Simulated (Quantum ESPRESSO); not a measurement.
# BP (F-43m): phonons by level of theory

Aim: how far do the phonons of BP (F-43m) hang on the functional and the potentials?

Calculated with Quantum ESPRESSO 7.5; DFT LDA, scalar-relativistic, plane waves, PseudoDojo norm-conserving pseudopotentials.

**Measured values to reproduce.**

“Thermal expansion coefficients of high thermal conducting BAs and BP materials” (2019, arxiv:1906.04101) reports for BP, zinc blende, by single-crystal XRD (Mo K-alpha) (metal-flux-grown single crystal, 100 K): lattice constant a (cubic a at 100 K) 4.5383 ± 0.0008 Å.

“Boron phosphide under pressure: in situ study by Raman scattering and X-ray diffraction” (2015, arxiv:1505.05714) reports for BP, zinc blende, by Raman scattering, 514.5 nm, backscattering (synthetic BP; powder or crystal not specified, 300 K): Raman mode (TO at Gamma (T2), ambient spectrum) 794 cm⁻¹ [very weak band; the pressure fit in the same paper quotes about 797 cm-1].

Report form: the programs' logs are mostly left out.

## Step 1: The structure

Symmetry: F-43m, No. 216, cubic system. Conventional cell: a = 4.538 Å, b = 4.538 Å, c = 4.538 Å, α = 90.00°, β = 90.00°, γ = 90.00°. B has 4 P at 1.97 Å nearest. Nearest to P lie 4 B at 1.97 Å. Farther neighbours are not listed.

## Step 2: A first look

Before anything dear is run, a loose run with smearing shows whether this is a metal and how far the cell is from rest.

File probe.in:

```
 &control
    calculation='scf',
    prefix='x',
    outdir='./tmp',
    pseudo_dir='./pseudo',
    tprnfor=.true.,
    tstress=.true.,
    verbosity='high',
 /
 &system
    ibrav=0,
    nat=2,
    ntyp=2,
    ecutwfc=76.0,
    occupations='smearing',
    smearing='gaussian',
    degauss=0.01,
 /
 &electrons
    conv_thr=1.0d-07,
    mixing_beta=0.7,
    electron_maxstep=100,
 /
ATOMIC_SPECIES
 B      10.8100  B.upf
 P      30.9738  P.upf
CELL_PARAMETERS angstrom
    -2.269000000    0.000000000    2.269000000
     0.000000000    2.269000000    2.269000000
    -2.269000000    2.269000000    0.000000000
ATOMIC_POSITIONS crystal
 B      0.000000000   0.000000000   0.000000000
 P      0.250000000   0.250000000   0.250000000
K_POINTS automatic
 6 6 6 0 0 0
```

On the command line:

```bash
> OMP_NUM_THREADS=1 mpirun -n 4 pw.x -nk 4 -in probe.in > probe.out
```

The job ended after 2.4 s (4 MPI ranks of Arm Neoverse N1, shared host; 9.3 s of CPU time).

Read from the output:

```yaml
volume_per_atom: 11.68 Å³
pressure: -5.466 GPa
gap_on_the_k_mesh: 1.315 eV
```

A gap of 1.3 eV opens on this mesh, so the crystal is taken as an insulator; the start stands at -5.5 GPa.

## Step 3: Relaxation

The relaxation runs at a cutoff a fifth above that of the response, since stress converges more slowly with the basis than frequencies do. Forces and stress are brought to rest with tight thresholds.

File relax.in:

```
 &control
    calculation='vc-relax',
    prefix='x',
    outdir='./tmp',
    pseudo_dir='./pseudo',
    tprnfor=.true.,
    tstress=.true.,
    forc_conv_thr=2.0d-05,
    etot_conv_thr=1.0d-07,
    nstep=40,
 /
 &system
    ibrav=0,
    nat=2,
    ntyp=2,
    ecutwfc=91,
    occupations='fixed',
    nbnd=6,
 /
 &electrons
    conv_thr=1.0d-11,
    mixing_beta=0.7,
    electron_maxstep=100,
 /
 &ions
 /
 &cell
    press_conv_thr=0.2,
 /
ATOMIC_SPECIES
 B      10.8100  B.upf
 P      30.9738  P.upf
CELL_PARAMETERS angstrom
    -2.269000000    0.000000000    2.269000000
     0.000000000    2.269000000    2.269000000
    -2.269000000    2.269000000    0.000000000
ATOMIC_POSITIONS crystal
 B      0.000000000   0.000000000   0.000000000
 P      0.250000000   0.250000000   0.250000000
K_POINTS automatic
 12 12 12 0 0 0
```

On the command line:

```bash
> OMP_NUM_THREADS=1 mpirun -n 4 pw.x -nk 4 -in relax.in > relax.out
```

The job ended after 40 s (4 MPI ranks).

The steps of the relaxation:

| step | energy less that of the first step (eV) | largest force (eV/Å) | pressure (GPa) | volume (Å³) |
| --- | --- | --- | --- | --- |
| 1 | 0.0000 | 0.0000 | -5.55 | 23.36 |
| 2 | -0.0135 | 0.0000 | -0.94 | 22.71 |
| 3 | -0.0138 | 0.0000 | 0.04 | 22.58 |
| 4 | -0.0138 | 0.0000 | 0.00 | 22.59 |
| 5 | -0.0138 | 0.0000 | 0.00 | 22.59 |

```csv
"conventional cell, symmetrised",before,after,change
a (Å),4.538,4.487,-1.1 %
b (Å),4.538,4.487,-1.1 %
c (Å),4.538,4.487,-1.1 %
volume (Å³/atom),11.68,11.29,-3.3 %
```

Final coordinates:

```
B P
1.0
    -2.24354    0.00000    2.24354
     0.00000    2.24354    2.24354
    -2.24354    2.24354    0.00000
B P
1 1
Cartesian
  0.0000 0.0000 0.0000
  -1.1218 1.1218 1.1218
```

The last row of the table of steps is pw.x's closing run on a basis chosen anew for the final cell, so its energy can jump.

Numbers from this step:

```
volume per atom   : 11.29 Å³
pressure          : -0.001 GPa
gap on the k-mesh : 1.157 eV
```

The volume changes by -3.3 % from the cell with which this run began.

## Step 4: Self-consistent run for the response

Perturbation theory inherits every error of the wavefunctions, so the threshold is set near the limit of the arithmetic. With a gap, occupations are fixed, which also allows the response to an electric field.

File scf.in:

```
 &control
    calculation='scf',
    prefix='x',
    outdir='./tmp',
    pseudo_dir='./pseudo',
    tprnfor=.true.,
    tstress=.true.,
 /
 &system
    ibrav=0,
    nat=2,
    ntyp=2,
    ecutwfc=76.0,
    occupations='fixed',
    nbnd=6,
 /
 &electrons
    conv_thr=1.0d-12,
    mixing_beta=0.7,
    electron_maxstep=100,
 /
ATOMIC_SPECIES
 B      10.8100  B.upf
 P      30.9738  P.upf
CELL_PARAMETERS angstrom
    -2.243535134    0.000000000    2.243535134
     0.000000000    2.243535134    2.243535134
    -2.243535134    2.243535134    0.000000000
ATOMIC_POSITIONS crystal
 B      0.000000000   0.000000000   0.000000000
 P      0.250000000   0.250000000   0.250000000
K_POINTS automatic
 12 12 12 0 0 0
```

On the command line:

```bash
> OMP_NUM_THREADS=1 mpirun -n 4 pw.x -nk 4 -in scf.in > scf.out
```

The job ended after 8.6 s (4 MPI ranks; 34 s of CPU time).

Read from the output:

- pressure: -0.04400 GPa

The cell stands at -0.044 GPa, close enough for phonons.

## Step 5: Zone-centre response

At q = 0 one unit cell holds all displacements; symmetry groups them into irreducible representations that are solved one by one. The response to a field gives ε∞ and the Born charges, which polar modes need.

File ph.in:

```
phonons
 &inputph
    prefix='x',
    outdir='./tmp',
    fildyn='g.dyn',
    tr2_ph=1.0d-18,
    epsil=.true.,
 /
0.000000000000 0.000000000000 0.000000000000
```

On the command line:

```bash
> OMP_NUM_THREADS=1 mpirun -n 4 ph.x -nk 4 -in ph.in > ph.out
```

It took 1.8 min on 4 MPI ranks.

Numbers from this step:

```yaml
miss_of_the_charge_sum_rule: 0.003640 e
largest_acoustic_frequency_at_the_zone_centre_before_the_sum_rule: -0.57 cm⁻¹
highest_optical_zone_centre_mode_no_lo_to_term: 821.2 cm⁻¹
lowest_optical_zone_centre_mode: 821.2 cm⁻¹
mean_high_frequency_dielectric_constant: 9.159
largest_born_charge_in_size_third_of_the_trace: 0.6452 e
```

Born charge (rows field, columns displacement), before the sum rule (e), principal values of the symmetric part by kind of site:

| atom | atoms with these values | low | middle | high | mean |
| --- | --- | --- | --- | --- | --- |
| B1 | 1 | -0.6452 | -0.6452 | -0.6452 | -0.6452 |
| P2 | 1 | 0.6415 | 0.6415 | 0.6415 | 0.6415 |

In full for P2:

```
0.6415 0.0000 0.0000
0.0000 0.6415 0.0000
0.0000 0.0000 0.6415
```

High-frequency dielectric tensor:

```
9.16 0.00 0.00
0.00 9.16 0.00
0.00 0.00 9.16
```

The acoustic modes at Γ come out as far as 0.6 cm⁻¹ from zero, where they should vanish, a small numerical error; the Born charges miss their sum rule by 0.0036 e, which is good.

## Step 6: Modes with the sum rule

A rigid shift of the crystal must cost nothing, but grids and finite bases break this; the acoustic sum rule is imposed before the matrix is diagonalised again. With Born charges the intensities follow, and the static dielectric tensor.

File dynmat.in:

```
 &input
    fildyn='g.dyn',
    asr='simple',
    fileig='dynmat.eig',
    lperm=.true.,
 /
```

On the command line:

```bash
> dynmat.x -in dynmat.in > dynmat.out
```

Run time: 0.5 s. Hardware: 1 thread.

Read from the output:

```yaml
mean_static_dielectric_constant: 9.326
```

Unit eigenvectors of the mass-weighted matrix after the sum rule; no LO-TO term. The modes at Γ (shares of kinetic energy by element, %):

| mode | frequency (cm⁻¹) | symmetry | B % | P % |
| --- | --- | --- | --- | --- |
| 1 | 0.0 | acoustic | 26 | 74 |
| 2 | 0.0 | acoustic | 26 | 74 |
| 3 | 0.0 | acoustic | 26 | 74 |
| 4 | 821.2 | T2 | 74 | 26 |
| 5 | 821.2 | T2 | 74 | 26 |
| 6 | 821.2 | T2 | 74 | 26 |

Displacements in mode 5 (821.2 cm⁻¹), the largest set to 1:
```
B1   0.00  0.00  1.00
P2   0.00  0.00 -0.35
```

Degenerate modes summed, no LO-TO term. Lines of the infrared spectrum (strongest = 100):

```
position (cm⁻¹)  lines merged  label  IR intensity, relative
            821             3     T2                     100
```

Static dielectric tensor (ions relaxed, fixed cell):

```
9.33 0.00 0.00
0.00 9.33 0.00
0.00 0.00 9.33
```

The rule moves no optical mode by more than 0.1 cm⁻¹.

## Step 7: The LO-TO splitting (1 0 0)

A longitudinal polar mode sets up a macroscopic field that stiffens it; the term hangs on the direction from which q goes to zero.

File dynmat.in:

```
 &input
    fildyn='g.dyn',
    asr='simple',
    fileig='dynmat.eig',
    q(1)=1.0,
    q(2)=0.0,
    q(3)=0.0,
 /
```

On the command line:

```bash
> dynmat.x -in dynmat.in > dynmat.out
```

The job ended after 0.48 s (1 thread).

Numbers from this step:

```yaml
highest_mode_moved_by_the_lo_to_term: 828.7 cm⁻¹
```

Zone-centre frequencies as printed; negative means imaginary. Modes:

| mode | frequency (cm⁻¹) |
| --- | --- |
| 1 | 0 |
| 2 | 0 |
| 3 | 0 |
| 4 | 821.2 |
| 5 | 821.2 |
| 6 | 828.7 |

The field moves one mode, from 821 to 829 cm⁻¹; the others stay.

## Step 8: Relaxing the cell and atoms, PBE, PseudoDojo NC

Each level has its own equilibrium cell, and frequencies belong to that cell.

The potential files change with the level, under the same file names as before.

This step: DFT PBE, scalar-relativistic, plane waves, PseudoDojo norm-conserving pseudopotentials (Quantum ESPRESSO 7.5).

relax.in, as its differences from that of step 3:

```diff
@@ -33,5 +33,5 @@
 CELL_PARAMETERS angstrom
-    -2.269000000    0.000000000    2.269000000
-     0.000000000    2.269000000    2.269000000
-    -2.269000000    2.269000000    0.000000000
+    -2.243535134    0.000000000    2.243535134
+     0.000000000    2.243535134    2.243535134
+    -2.243535134    2.243535134    0.000000000
 ATOMIC_POSITIONS crystal
```

On the command line:

```bash
> OMP_NUM_THREADS=1 mpirun -n 4 pw.x -nk 4 -in relax.in > relax.out
```

Run time: 44 s. Hardware: 4 MPI ranks.

The steps of the relaxation:

| step | energy less that of the first step (eV) | largest force (eV/Å) | pressure (GPa) | volume (Å³) |
| --- | --- | --- | --- | --- |
| 1 | 0.0000 | 0.0000 | 6.95 | 22.59 |
| 2 | -0.0191 | 0.0000 | 0.77 | 23.40 |
| 3 | -0.0194 | 0.0000 | 0.04 | 23.50 |
| 4 | -0.0194 | 0.0000 | 0.00 | 23.51 |
| 5 | -0.0194 | 0.0000 | 0.00 | 23.51 |

```
conventional cell, symmetrised  before  after  change
                         a (Å)   4.487  4.547  +1.3 %
                         b (Å)   4.487  4.547  +1.3 %
                         c (Å)   4.487  4.547  +1.3 %
              volume (Å³/atom)   11.29  11.75  +4.1 %
```

The relaxed structure:

```
B P
1.0
    -2.27364    0.00000    2.27364
     0.00000    2.27364    2.27364
    -2.27364    2.27364    0.00000
B P
1 1
Cartesian
  0.0000 0.0000 0.0000
  -1.1368 1.1368 1.1368
```

Numbers from this step:

```yaml
volume_per_atom: 11.75 Å³
pressure: -0.001 GPa
gap_on_the_k_mesh: 1.257 eV
```

The volume changes by +4.1 % from the cell with which this run began.

## Step 9: Ground state, PBE, PseudoDojo NC

scf.in, as its differences from that of step 4:

```diff
@@ -25,5 +25,5 @@
 CELL_PARAMETERS angstrom
-    -2.243535134    0.000000000    2.243535134
-     0.000000000    2.243535134    2.243535134
-    -2.243535134    2.243535134    0.000000000
+    -2.273638143    0.000000000    2.273638143
+     0.000000000    2.273638143    2.273638143
+    -2.273638143    2.273638143    0.000000000
 ATOMIC_POSITIONS crystal
```

On the command line:

```bash
> OMP_NUM_THREADS=1 mpirun -n 4 pw.x -nk 4 -in scf.in > scf.out
```

Wall time 9.5 s (4 MPI ranks); 38 s of CPU time.

Numbers from this step:

```
pressure : -0.017 GPa
```

## Step 10: Zone-centre response, PBE, PseudoDojo NC

It starts from a fresh copy of the ground state of step 9.

ph.in is that of step 5.

On the command line:

```bash
> OMP_NUM_THREADS=1 mpirun -n 4 ph.x -nk 4 -in ph.in > ph.out
```

It took 2 min on 4 MPI ranks.

This step gave:

```yaml
miss_of_the_charge_sum_rule: 0.003420 e
largest_acoustic_frequency_at_the_zone_centre_before_the_sum_rule: -0.81 cm⁻¹
highest_optical_zone_centre_mode_no_lo_to_term: 800.0 cm⁻¹
lowest_optical_zone_centre_mode: 800.0 cm⁻¹
mean_high_frequency_dielectric_constant: 9.144
largest_born_charge_in_size_third_of_the_trace: 0.5023 e
```

Born charge (rows field, columns displacement), before the sum rule (e), principal values of the symmetric part by kind of site:

```
atom  atoms with these values      low   middle     high     mean
  B1                        1  -0.5023  -0.5023  -0.5023  -0.5023
  P2                        1   0.4989   0.4989   0.4989   0.4989
```

In full for P2:

```
0.4989 0.0000 0.0000
0.0000 0.4989 0.0000
0.0000 0.0000 0.4989
```

The acoustic modes at Γ come out as far as 0.8 cm⁻¹ from zero, where they should vanish, a small numerical error; the Born charges miss their sum rule by 0.0034 e, which is good.

## Step 11: Zone-centre analysis, PBE, PseudoDojo NC

File dynmat.in:

```
 &input
    fildyn='g.dyn',
    asr='simple',
    fileig='dynmat.eig',
    lperm=.true.,
 /
```

On the command line:

```bash
> dynmat.x -in dynmat.in > dynmat.out
```

Wall time 0.48 s (1 thread).

Read from the output:

- mean static dielectric constant: 9.247

Unit eigenvectors of the mass-weighted matrix after the sum rule; no LO-TO term. The modes at Γ (shares of kinetic energy by element, %):

```csv
mode,frequency (cm⁻¹),symmetry,B %,P %
1,0.0,acoustic,26,74
2,0.0,acoustic,26,74
3,0.0,acoustic,26,74
4,800.0,T2,74,26
5,800.0,T2,74,26
6,800.0,T2,74,26
```

With PBE and PseudoDojo NC the highest optical mode lies at 800 cm⁻¹, -2.6 % from the first level, in a cell 4.1 % larger.

## Step 12: A frozen mode, PBE, PseudoDojo NC

The atoms are moved along one mode, by 0.015 Å at most in any Cartesian component, and the restoring forces give its frequency without the response code: a check of the response kernel of this functional.

File frozen.in:

```
 &control
    calculation='scf',
    prefix='x',
    outdir='./tmp',
    pseudo_dir='./pseudo',
    tprnfor=.true.,
 /
 &system
    ibrav=0,
    nat=2,
    ntyp=2,
    ecutwfc=76.0,
    occupations='fixed',
    nbnd=6,
 /
 &electrons
    conv_thr=1.0d-11,
    mixing_beta=0.7,
    electron_maxstep=100,
 /
ATOMIC_SPECIES
 B      10.8100  B.upf
 P      30.9738  P.upf
CELL_PARAMETERS angstrom
    -2.273638143    0.000000000    2.273638143
     0.000000000    2.273638143    2.273638143
    -2.273638143    2.273638143    0.000000000
ATOMIC_POSITIONS crystal
 B     -0.003298678   0.003298678  -0.003298678
 P      0.251151142   0.248848858   0.251151142
K_POINTS automatic
 12 12 12 0 0 0
```

On the command line:

```bash
> OMP_NUM_THREADS=1 mpirun -n 4 pw.x -nk 4 -in frozen.in > frozen.out
```

It took 30 s on 4 MPI ranks.

Numbers from this step:

```yaml
gap_on_the_k_mesh: 1.096 eV
frequency_from_the_forces: 799.8 cm⁻¹
frequency_from_linear_response: 800 cm⁻¹
```

The forces give 799.8 cm⁻¹ against 800.0 cm⁻¹ from linear response after the sum rule.

## Step 13: Relaxing the cell and atoms, PBE+D3(BJ), GBRV ultrasoft

The potential files change with the level, under the same file names as before.

This step: DFT PBE+D3(BJ), scalar-relativistic, plane waves, GBRV ultrasoft pseudopotentials (Quantum ESPRESSO 7.5).

relax.in, as its differences from that of step 8:

```diff
@@ -15,5 +15,9 @@
     ntyp=2,
-    ecutwfc=91,
+    ecutwfc=48,
+    ecutrho=288.0,
     occupations='fixed',
     nbnd=6,
+    vdw_corr='grimme-d3',
+    dftd3_version=4,
+    dftd3_threebody=.false.,
  /
```

On the command line:

```bash
> OMP_NUM_THREADS=1 mpirun -n 4 pw.x -nk 4 -in relax.in > relax.out
```

Wall time 20 s (4 MPI ranks).

Relaxation path:

| step | energy less that of the first step (eV) | largest force (eV/Å) | pressure (GPa) | volume (Å³) |
| --- | --- | --- | --- | --- |
| 1 | 0.0000 | 0.0000 | 2.12 | 22.59 |
| 2 | -0.0018 | 0.0000 | 0.24 | 22.83 |
| 3 | -0.0018 | 0.0000 | 0.00 | 22.86 |
| 4 | -0.0018 | 0.0000 | 0.00 | 22.86 |
| 5 | -0.0019 | 0.0000 | 0.00 | 22.86 |

```
conventional cell, symmetrised  before  after  change
                         a (Å)   4.487  4.505  +0.4 %
                         b (Å)   4.487  4.505  +0.4 %
                         c (Å)   4.487  4.505  +0.4 %
              volume (Å³/atom)   11.29  11.43  +1.2 %
```

Final coordinates:

```
CELL_PARAMETERS angstrom
-2.25265 0.00000 2.25265
0.00000 2.25265 2.25265
-2.25265 2.25265 0.00000
ATOMIC_POSITIONS crystal
B 0.00000 0.00000 0.00000
P 0.25000 0.25000 0.25000
```

Read from the output:

- volume per atom: 11.43 Å³
- pressure: -0.002 GPa
- gap on the k-mesh: 1.217 eV

The volume changes by +1.2 % from the cell with which this run began.

## Step 14: Self-consistent run for the response, PBE+D3(BJ), GBRV ultrasoft

scf.in, as its differences from that of step 9:

```diff
@@ -12,5 +12,9 @@
     ntyp=2,
-    ecutwfc=76.0,
+    ecutwfc=40.0,
+    ecutrho=240.0,
     occupations='fixed',
     nbnd=6,
+    vdw_corr='grimme-d3',
+    dftd3_version=4,
+    dftd3_threebody=.false.,
  /
@@ -25,5 +29,5 @@
 CELL_PARAMETERS angstrom
-    -2.273638143    0.000000000    2.273638143
-     0.000000000    2.273638143    2.273638143
-    -2.273638143    2.273638143    0.000000000
+    -2.252654769    0.000000000    2.252654769
+     0.000000000    2.252654769    2.252654769
+    -2.252654769    2.252654769    0.000000000
 ATOMIC_POSITIONS crystal
```

On the command line:

```bash
> OMP_NUM_THREADS=1 mpirun -n 4 pw.x -nk 4 -in scf.in > scf.out
```

It took 4 s on 4 MPI ranks.

This step gave:

```yaml
pressure: 0.01100 GPa
```

## Step 15: Hessian of the dispersion term, PBE+D3(BJ), GBRV ultrasoft

The dispersion term is no part of the electronic response, so its second derivatives are made apart and read by ph.x.

File d3hess.in:

```
 &input
    prefix='x',
    outdir='./tmp',
    step=0.001,
 /
```

On the command line:

```bash
> d3hess.x -in d3hess.in > d3hess.out
```

Run time: 3.8 s. Hardware: 1 thread.

## Step 16: Linear response at Γ, PBE+D3(BJ), GBRV ultrasoft

It starts from a fresh copy of the ground state of step 14.

ph.in is that of step 10.

On the command line:

```bash
> OMP_NUM_THREADS=1 mpirun -n 4 ph.x -nk 4 -in ph.in > ph.out
```

It took 48 s on 4 MPI ranks.

This step gave:

| Property | Result |
| --- | --- |
| miss of the charge sum rule | 0.002160 e |
| largest acoustic frequency at the zone centre before the sum rule | 20.56 cm⁻¹ |
| highest optical zone-centre mode (no LO-TO term) | 822.5 cm⁻¹ |
| lowest optical zone-centre mode | 822.5 cm⁻¹ |
| mean high-frequency dielectric constant | 9.165 |
| largest Born charge in size (third of the trace) | 0.5803 e |

Born charge (rows field, columns displacement), before the sum rule (e), principal values of the symmetric part by kind of site:

```csv
atom,atoms with these values,low,middle,high,mean
B1,1,-0.5803,-0.5803,-0.5803,-0.5803
P2,1,0.5781,0.5781,0.5781,0.5781
```

In full for B1:

```
-0.5803  0.0000  0.0000
 0.0000 -0.5803  0.0000
 0.0000  0.0000 -0.5803
```

The acoustic modes at Γ come out as far as 20.6 cm⁻¹ from zero, where they should vanish, a sizeable error of basis and grid; the Born charges miss their sum rule by 0.0022 e, which is good.

## Step 17: Zone-centre analysis, PBE+D3(BJ), GBRV ultrasoft

dynmat.in is that of step 11.

On the command line:

```bash
> dynmat.x -in dynmat.in > dynmat.out
```

It took 0.48 s on 1 thread.

Read from the output:

```yaml
highest_optical_zone_centre_mode_no_lo_to_term: 821.8 cm⁻¹
lowest_optical_zone_centre_mode: 821.8 cm⁻¹
mean_static_dielectric_constant: 9.299
```

Unit eigenvectors of the mass-weighted matrix after the sum rule; no LO-TO term. The modes at Γ (shares of kinetic energy by element, %):

| mode | frequency (cm⁻¹) | symmetry | B % | P % |
| --- | --- | --- | --- | --- |
| 1 | 0.0 | acoustic | 26 | 74 |
| 2 | 0.0 | acoustic | 26 | 74 |
| 3 | 0.0 | acoustic | 26 | 74 |
| 4 | 821.8 | T2 | 74 | 26 |
| 5 | 821.8 | T2 | 74 | 26 |
| 6 | 821.8 | T2 | 74 | 26 |

With PBE+D3(BJ) and GBRV ultrasoft the highest optical mode lies at 822 cm⁻¹, +0.1 % from the first level, in a cell 1.2 % larger.

(Part 1 of 3 ends here.)

[Host names and launcher messages were left out of these logs when they were recorded.]

[Logs are printed without paths, hosts, clocks, repeated set-up lines and the standing remarks that a program may print on its own settings, such as how far it seeks lower states.]

[Hosts, paths, dates, database ids (printed as entryN), source tags and the programs' standing remarks are cut or masked in the printed files.]
